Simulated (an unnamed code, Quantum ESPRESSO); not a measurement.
# KF (Pm-3m): phonons by linear response, part 4 of 4

How does KF (Pm-3m) vibrate, and is this structure a minimum?

Quantum ESPRESSO 7.5; DFT LDA, scalar-relativistic, plane waves, JTH PAW pseudopotentials.

So far, lowest frequency on the path (cm⁻¹): step 13 (the dispersion under another sum rule (asr no)) 3.67.

### Step 15. A second program

The same cell goes through another code, with its own cutoff. The potentials differ. Its k mesh is centred on Γ.

This step: DFT LDA, scalar-relativistic, plane waves, PAW (unnamed code).

File input.yaml:

```yaml
crystal:
  lattice:
    - [3.0813670322, 0.0, 0.0]
    - [0.0, 3.0813670322, 0.0]
    - [0.0, 0.0, 3.0813670322]
  atoms:
    - { symbol: K, position: [0.0, 0.0, 0.0] }
    - { symbol: F, position: [0.5, 0.5, 0.5] }
kpoints:
  mp_grid: { grid: [8, 8, 8] }
hamiltonian:
  xc: lda
scf:
  occupations: { method: fixed }
output:
  eigenvalues: true
phonons:
  method: dfpt
  dielectric: true
  rigid_motions: translations
  qmesh: [4, 4, 4]
  temperatures: { t_max: 1000, t_step: 50 }
  qpath:
    path:
      - [[0.0, 0.0, 0.0], [0.0, 0.5, 0.0], [0.5, 0.5, 0.0], [0.0, 0.0, 0.0], [0.5, 0.5, 0.5], [0.0, 0.5, 0.0]]
      - [[0.5, 0.5, 0.5], [0.5, 0.5, 0.0]]
    npoints: 12
```

The run is started by

```sh
$ dft run input.yaml --threads 2 --pin off --max-ram 4096MiB --backend cpu --events-out ev --progress --plain --runs-dir out
```

Numbers of over 12 decimals in the logs are rounded to 6 here.

The log of the run:

```text
Engine: dft, aarch64-unknown-linux-gnu
Pseudopotentials: kind: paw
Pseudopotential: K, paw, valence charge 9, recommended cutoff 420 eV (normal), K.paw
Pseudopotential: F, paw, valence charge 7, recommended cutoff 420 eV (normal), F.paw
Functional definition: SPW92
  exchange = slater_x
  correlation = pw_c
Crystal: 2 atoms, lattice volume = 29.257 Å³
Basis set: ecut = 420 eV, 587 PW (Γ), exchange–correlation on 48×48×48 points (8 copies of the dense FFT grid, shifted against one another)
Bands: 12, of which v1, the nominal top of the filled ones, is band 8 counted from 1 (7 counted from 0)
Symmetry: 48 space group operations
k-points: 75 of 512 (irreducible under 8 space group operations, time reversal used)
Non-local potential: K, projectors of the file, l = 0: 3, l = 1: 2, l = 2: 2
Non-local potential: F, projectors of the file, l = 0: 2, l = 1: 2, l = 2: 1
PAW form: soft (Blöchl's): semilocal exchange-correlation on the pseudo side does not see the compensation charge
PAW frozen core: K, regenerated for the run's functional, and the local potential with it (the file was generated under x = pbe(κ = 0.804, μ = 0.219515), c = pbe(β = 0.066725))
PAW frozen core: F, regenerated for the run's functional, and the local potential with it (the file was generated under x = pbe(κ = 0.804, μ = 0.219515), c = pbe(β = 0.066725))
PAW one-centre angular grid: K, 110 points (default); XC on 64 Gauss nodes
PAW one-centre angular grid: F, 110 points (default); XC on 64 Gauss nodes
Initial density: superposition of atomic densities (neutral atoms: chi_scale 0, normalization atom), corrected by the library's trained network
Initial wavefunctions: pseudopotential atomic-orbital guess
Functional: x = slater, c = lda
SCF iter   1: F=—  HF=-2292.706022 eV  |F-HF|=—  |Δ(HF+E_count)|=         —  Δρ=2.05e-2  dr2=9.27e-2  ethr=1.77e-3  ⟨swp⟩=4.4  Hψ=4936  notcnv=0  defer=83
preconditioner: auto → none  [insulator: Δε(μ)=6.880 eV  Ē_g=20.274 eV  n_scr=6 (ndim 8)  ℏωp=27.5 eV  f_vac=0.000  ε∞_Penn≈2.8]
SCF iter   2: F=—  HF=-2292.684174 eV  |F-HF|=—  |Δ(HF+E_count)|=   2.18e-2  Δρ=1.31e-2  dr2=2.56e-2  ethr=5.80e-4  ⟨swp⟩=2.0  Hψ=2178  notcnv=0  defer=115
SCF iter   3: F=—  HF=-2292.676607 eV  |F-HF|=—  |Δ(HF+E_count)|=   7.57e-3  Δρ=2.73e-3  dr2=1.15e-3  ethr=1.60e-4  ⟨swp⟩=2.0  Hψ=1482  notcnv=0  defer=135
SCF iter   4: F=—  HF=-2292.676237 eV  |F-HF|=—  |Δ(HF+E_count)|=   3.70e-4  Δρ=5.06e-4  dr2=2.86e-5  ethr=7.16e-6  ⟨swp⟩=3.0  Hψ=1623  notcnv=0  defer=141
SCF iter   5: F=—  HF=-2292.676228 eV  |F-HF|=—  |Δ(HF+E_count)|=   9.05e-6  Δρ=1.15e-4  dr2=3.00e-6  ethr=1.79e-7  ⟨swp⟩=2.0  Hψ=1442  notcnv=0  defer=5
SCF iter   6: F=—  HF=-2292.676229 eV  |F-HF|=—  |Δ(HF+E_count)|=   1.17e-6  Δρ=1.94e-5  dr2=8.12e-8  ethr=1.88e-8  ⟨swp⟩=2.9  Hψ=1421  notcnv=0
SCF iter   7: F=—  HF=-2292.676228 eV  |F-HF|=—  |Δ(HF+E_count)|=   8.37e-7  Δρ=2.04e-6  dr2=8.36e-10  ethr=5.08e-10  ⟨swp⟩=3.0  Hψ=1468  notcnv=0
SCF iter   8: F=-2292.676228 eV  HF=-2292.676228 eV  |F-HF|=2.73e-12  |Δ(HF+E_count)|=  2.13e-10  Δρ=1.60e-7  dr2=4.72e-12  ethr=1.00e-12  ⟨swp⟩=6.2  Hψ=4100  notcnv=0
SCF 1 converged in 8 iterations: F = -2292.676228 eV  dr2 = 4.72e-12
  greatest PAW one-centre occupation: 0.985 electrons in one spin orbital (limit 2), on the K atom at site 0 (counted from 0), in its partial waves of l = 0
DFPT response loops at Γ: preconditioner auto → none (the input reference at scf.mixing.eps_inf says where Resta's filter doesn't serve); β = 0.50; Broyden in place of MSR1
NSCF: frozen V_eff on 35 k-points
NSCF: frozen V_eff on 400 k-points
DFPT response loops at q = (0, 0, 0.25) (fractional): mixed as the last ones told, above
NSCF: frozen V_eff on 250 k-points
DFPT response loops at q = (0, 0, -0.5) (fractional): mixed as the last ones told, above
NSCF: frozen V_eff on 640 k-points
DFPT response loops at q = (0, 0.25, 0.25) (fractional): mixed as the last ones told, above
NSCF: frozen V_eff on 400 k-points
DFPT response loops at q = (0, 0.25, -0.5) (fractional): mixed as the last ones told, above
NSCF: frozen V_eff on 250 k-points
DFPT response loops at q = (0, -0.5, -0.5) (fractional): mixed as the last ones told, above
NSCF: frozen V_eff on 576 k-points
DFPT response loops at q = (0.25, 0.25, 0.25) (fractional): mixed as the last ones told, above
NSCF: frozen V_eff on 640 k-points
DFPT response loops at q = (0.25, 0.25, -0.5) (fractional): mixed as the last ones told, above
NSCF: frozen V_eff on 400 k-points
DFPT response loops at q = (0.25, -0.5, -0.5) (fractional): mixed as the last ones told, above
NSCF: frozen V_eff on 150 k-points
DFPT response loops at q = (-0.5, -0.5, -0.5) (fractional): mixed as the last ones told, above
SCF converged after 8 iterations
Free energy (F): -2292.676228 eV
Harris-Foulkes:  -2292.676228 eV  (|F-HF|=2.73e-12)
Internal energy: -2292.676228 eV  (E = F + TS)
E sigma→0 (E₀):  -2292.676228 eV
Fermi energy:    3.660257 eV
--- Per-component energies (eV) ---
  E_band       = -91.896947
  E_kinetic    = 461.138561
  E_local      = -929.223412  (includes V_loc(G=0)·N_el)
  E_nonlocal   = 91.133174
  E_hartree    = 324.569826
  E_xc         = -212.621856
  E_vxc        = -266.660152  (∫ρ·V_xc dr)
  E_paw        = -930.109403  (= ΣΔE_a)
  E_vpaw       = -97.426863  (= ΣTr[D̂ρ^β])
  E_aug_tail   = 0.002021  (compensation charges beyond the density's cutoff)
  E_ewald      = -1097.935891
  E_core_change = 0.370752  (= ΣΔE_core)
  E_smearing   = -0.000000  (= −TS)
  E_closure    = -0.000000  (closes the sum)
  Σ components = -2292.676228   (vs F -2292.676228, Δ=0.00e0)
--- Band table (eV; the first three rows and the last of 75) ---
  k-point 0: bands = [... 4 lower, -5.5196, 3.6592, 3.6592, 3.6592, 10.8992, 11.9189, 11.9189, 18.3743]
  k-point 1: bands = [... 4 lower, -5.4907, 3.3922, 3.6279, 3.6279, 11.3739, 12.0619, 12.3963, 18.0907]
  k-point 2: bands = [... 4 lower, -5.4196, 2.8201, 3.5494, 3.5494, 12.4450, 12.4455, 13.6902, 17.5089]
  k-point 74: bands = [... 4 lower, -6.3925, 2.2344, 2.2344, 2.2344, 14.7599, 14.7599, 14.7599, 20.2912]
--- Phonons (Γ-DFPT): 2 representative perturbations + reference, on 75 of 512 k-points (Σ response iterations 6) ---
  k mesh reduced under 8 symmetry operations, with k and −k counted as one. Each operation leaves every solved perturbation unchanged. A smaller set is not considered because the run solves the response to a homogeneous field
  ASR residual: 1.236e-4 → 0.000e0 eV/Å²; symmetrization residual: 1.211e-7 eV/Å²
  ASR residual per site (eV/Å²): 8.57e-5 1.24e-4
  Γ frequencies (cm⁻¹): 0.00 0.00 0.00 181.90 181.90 181.90
  ε∞ (high-frequency dielectric tensor):
        2.313827    -0.000000    -0.000000
        0.000000     2.313827     0.000000
        0.000000     0.000000     2.313827
  ε⁰ (static dielectric tensor: ions relaxed, cell fixed):
        7.971895    -0.000000    -0.000000
        0.000000     7.971895     0.000000
       -0.000000     0.000000     7.971895
  ε⁰ − ε∞ (ionic part):
        5.658069     0.000000    -0.000000
        0.000000     5.658069     0.000000
       -0.000000     0.000000     5.658069
  softest optical mode at Γ: 181.90 cm⁻¹; the repairs (sum rule, projections) moved no ω² at Γ by more than (1.33 cm⁻¹)²
  Born effective charges Z* (e; rows j = field, columns β = displacement):
    site 0:
         1.19300    0.00000   -0.00000
        -0.00000    1.19300    0.00000
         0.00000    0.00000    1.19300
    site 1:
        -1.19300   -0.00000    0.00000
         0.00000   -1.19300    0.00000
         0.00000    0.00000   -1.19300
  Z* charge neutrality: 2.925e-7 e pre-enforcement
  k-mesh period / interband length: 24.7 Å / 0.88 Å = 27.93 at k = (0.0000, 0.0000, 0.0000), direct gap 7.240 eV — 14 or more, which is no proof of convergence
  optical modes at Γ without the LO–TO term, one row a degenerate level:
      ω (cm⁻¹)  modes    IR ((D/Å)²/amu)
        181.90      3             7.7045
  optical modes at Γ + LO–TO along q̂ = [1.0000, 0.0000, 0.0000]:
      ω (cm⁻¹)  modes    IR ((D/Å)²/amu)
        181.90      2             5.1363
        337.64      1             2.5682
  optical modes at Γ + LO–TO along q̂ = [0.0000, 1.0000, 0.0000]:
      ω (cm⁻¹)  modes    IR ((D/Å)²/amu)
        181.90      2             5.1363
        337.64      1             2.5682
  optical modes at Γ + LO–TO along q̂ = [0.0000, 0.0000, 1.0000]:
      ω (cm⁻¹)  modes    IR ((D/Å)²/amu)
        181.90      2             5.1363
        337.64      1             2.5682
--- Phonons (arbitrary-q DFPT): 10 irreducible q on the 4×4×4 mesh ---
  q = [0.0000, 0.0000, 0.0000] (star 1, of the zone-centre solve; hermiticity 1.56e-7, symmetrization 4.92e-14): -0.00 0.00 0.00 181.90 181.90 181.90
  q = [0.0000, 0.0000, 0.2500] (star 6, 4 solved perturbations in 640 linear systems a pass and spin channel, the states on 200 of 512 k-point pairs; hermiticity 2.34e-7, symmetrization 5.44e-14): 57.38 57.38 151.72 171.17 171.17 325.00
  q = [0.0000, 0.0000, -0.5000] (star 3, 4 solved perturbations in 400 linear systems a pass and spin channel, the states on 125 of 512 k-point pairs; hermiticity 3.21e-14, symmetrization 1.79e-14): 87.64 87.64 156.29 156.29 235.05 295.79
  q = [0.0000, 0.2500, 0.2500] (star 12, 4 solved perturbations in 1000 linear systems a pass and spin channel, the states on 320 of 512 k-point pairs; hermiticity 2.58e-7, symmetrization 5.09e-14): 66.70 131.48 160.92 164.96 208.59 282.43
  q = [0.0000, 0.2500, -0.5000] (star 12, 6 solved perturbations on 200 of 512 k-point pairs; hermiticity 2.50e-7, symmetrization 9.61e-15): 78.73 148.02 151.30 194.09 215.35 261.54
  q = [0.0000, -0.5000, -0.5000] (star 3, 4 solved perturbations in 400 linear systems a pass and spin channel, the states on 125 of 512 k-point pairs; hermiticity 6.84e-9, symmetrization 2.83e-13): 68.69 139.20 182.98 182.98 231.91 231.91
  q = [0.2500, 0.2500, 0.2500] (star 8, 2 solved perturbations on 288 of 512 k-point pairs; hermiticity 4.23e-7, symmetrization 1.33e-13): 134.45 134.45 164.93 202.80 202.80 250.43
  q = [0.2500, 0.2500, -0.5000] (star 12, 4 solved perturbations in 1000 linear systems a pass and spin channel, the states on 320 of 512 k-point pairs; hermiticity 4.27e-7, symmetrization 2.23e-13): 137.14 147.94 188.65 197.01 202.63 244.54
  q = [0.2500, -0.5000, -0.5000] (star 6, 4 solved perturbations in 640 linear systems a pass and spin channel, the states on 200 of 512 k-point pairs; hermiticity 8.63e-8, symmetrization 9.55e-14): 133.75 178.71 178.71 194.25 230.66 230.66
  q = [-0.5000, -0.5000, -0.5000] (star 1, 2 solved perturbations on 75 of 512 k-point pairs; hermiticity 1.61e-13, symmetrization 3.29e-13): 173.09 173.09 173.09 230.35 230.35 230.35
  sum rule: each row above includes the acoustic sum rule's correction from the zone centre's row sums; it moved no ω² by more than (1.33 cm⁻¹)²
  mesh force constants: q→R imaginary residual 7.69e-19; ASR residual 1.236e-4 → 0.000e0 eV/Å²; symmetrization residual 6.217e-15 eV/Å²
  interpolated dispersion: 75 rows × 6 modes
  density of states and harmonic sums: on the 20×20×20 q-mesh, interpolated from the force constants of a 4×4×4 supercell (with the dipole–dipole term)
  largest difference from the sums on the solved wave vectors: F 7.86e-3 eV, S 1.19e-5 and C_V 3.99e-6 eV/K
  zero-point energy: 0.065539 eV/cell   skipped modes (ω ≤ 0): 3   left out of the sums: 6.25e-5 of the cell's modes: C_V's classical limit lies that fraction below 3 k_B per atom; for a crystal, a wire or a layer, F and S can be off by more, and a phonons.interpolated_qmesh denser along its periods is the remedy for the sampling
```

Wall time 78 s (2 threads of Arm Neoverse V2, shared host); peak memory 0.56 GiB.

Read from the output:

| Quantity | Value |
| --- | --- |
| gap on the k-mesh | 7.239 eV |
| sum-rule residual before enforcement | 1.24e-4 eV/Å² |
| miss of the charge sum rule | 2.93e-7 e |
| mean frequency | 176.2 cm⁻¹ |
| Debye temperature (second moment) | 345 K |
| logarithmic mean frequency | 164.9 cm⁻¹ |
| highest optical zone-centre mode (no LO-TO term) | 181.9 cm⁻¹ |
| lowest optical zone-centre mode | 181.9 cm⁻¹ |
| mean high-frequency dielectric constant | 2.314 |
| mean static dielectric constant | 7.972 |
| highest mode moved by the LO-TO term | 337.6 cm⁻¹ |
| lowest mode on the q mesh (acoustic ones at the zone centre apart) | 57.38 cm⁻¹ |
| zero-point energy per atom | 32.77 meV |
| heat capacity at 300 K | 23.38 J/(mol atoms K) |

Transverse modes. Infrared lines, with heights relative to the strongest:

```tsv
position (cm⁻¹)	label	IR intensity ((D/Å)²/amu), degenerate modes summed, relative
182	T1u	100
```

### Step 16. The two compared: QE JTH and the unnamed code, PAW

Numbers from this step:

```yaml
root_mean_square_difference: 3.65 cm⁻¹
largest_difference: 5.47 cm⁻¹
root_mean_square_difference_on_the_path: 3.4 cm⁻¹
largest_difference_on_the_path: 5.4 cm⁻¹
```

The 12 of 57 modes that differ most. Frequencies side by side:

```tsv
q (reciprocal lattice)	mode	QE JTH (cm⁻¹)	unnamed code, PAW (cm⁻¹)
0 0 0	4	187.4	181.9
0 0 0	5	187.4	181.9
0 0 0	6	187.4	181.9
0 0 0.25	4	176.2	171.2
0 0 0.25	5	176.2	171.2
0 0.25 0.25	3	165.7	160.9
0 0.25 0.25	5	213.8	208.6
0 0.25 -0.5	2	152.6	148
0 -0.5 -0.5	2	144.2	139.2
0 -0.5 -0.5	5	236.9	231.9
0 -0.5 -0.5	6	236.9	231.9
0.25 0.25 -0.5	5	207.9	202.6
```

The two runs side by side. Further quantities:

```tsv
quantity	QE JTH	unnamed code, PAW
mean ε∞	2.309	2.314
largest Born charge in size (e; the first before, the second after the charge sum rule)	1.193	1.193
```

At the solved wavevectors the largest difference (acoustic modes at Γ apart) is 2 % of the highest mode, but 3 % of the mode at 187 cm⁻¹ on which it sits.

### Step 17. Outcome

| Quantity | Value |
| --- | --- |
| space group after relaxation | Pm-3m |
| volume per atom | 14.6 Å³ |
| gap on the k-mesh | 7.22 eV |
| highest optical zone-centre mode (no LO-TO term) | 187.3 cm⁻¹ |
| highest mode moved by the LO-TO term | 340.6 cm⁻¹ |
| mean high-frequency dielectric constant | 2.31 |
| largest Born charge in size (third of the trace) | 1.19 e |
| mean static dielectric constant | 7.64 |
| q mesh | 4×4×4 |
| lowest mode on the q mesh (acoustic ones at the zone centre apart) | 59.4 cm⁻¹ |
| zero-point energy per atom | 33.4 meV |
| heat capacity at 300 K | 23.3 J/(mol atoms K) |
| vibrational entropy at 300 K | 31.1 J/(mol atoms K) |
| imaginary modes on the q mesh | none |
| largest difference from the unnamed code, PAW | 5.47 cm⁻¹ |

**Reading.** KF (Pm-3m) is dynamically stable on the 4×4×4 mesh; its spectrum reaches 341 cm⁻¹. At the LDA level the optical modes of KF (Pm-3m) at the zone centre (no LO-TO term) lie at 187 cm⁻¹. Along the directions run, the highest mode that the macroscopic field moves lies at 341 cm⁻¹. Lattice motion raises the mean dielectric constant from 2.309 to 7.638. The Born charge of F is -1.193 e against a formal charge of -1, somewhat above it. The Lyddane-Sachs-Teller relation holds: (ωLO/ωTO)² is 3.31 and ε₀/ε∞ is 3.31. QE JTH and the unnamed code, PAW differ by 3.6 cm⁻¹ in the root mean square and by 5.5 cm⁻¹ at most, 1.7 % of the highest mode compared (acoustic modes at Γ left out; ph.x's values are those before the sum rule); the two use different potentials, and the cell was not relaxed for the second set. These are harmonic frequencies at zero temperature: anharmonic shifts and linewidths and thermal expansion are left out. The structure comes from a database and need not be the phase that is stable at ambient conditions.

[Host names and launcher messages were left out of these logs when they were recorded.]

[Logs are printed without paths, hosts, clocks, repeated set-up lines and the standing remarks that a program may print on its own settings, such as how far it seeks lower states.]

[Hosts, paths, dates, database ids (printed as entryN), source tags and the programs' standing remarks are cut or masked in the printed files.]
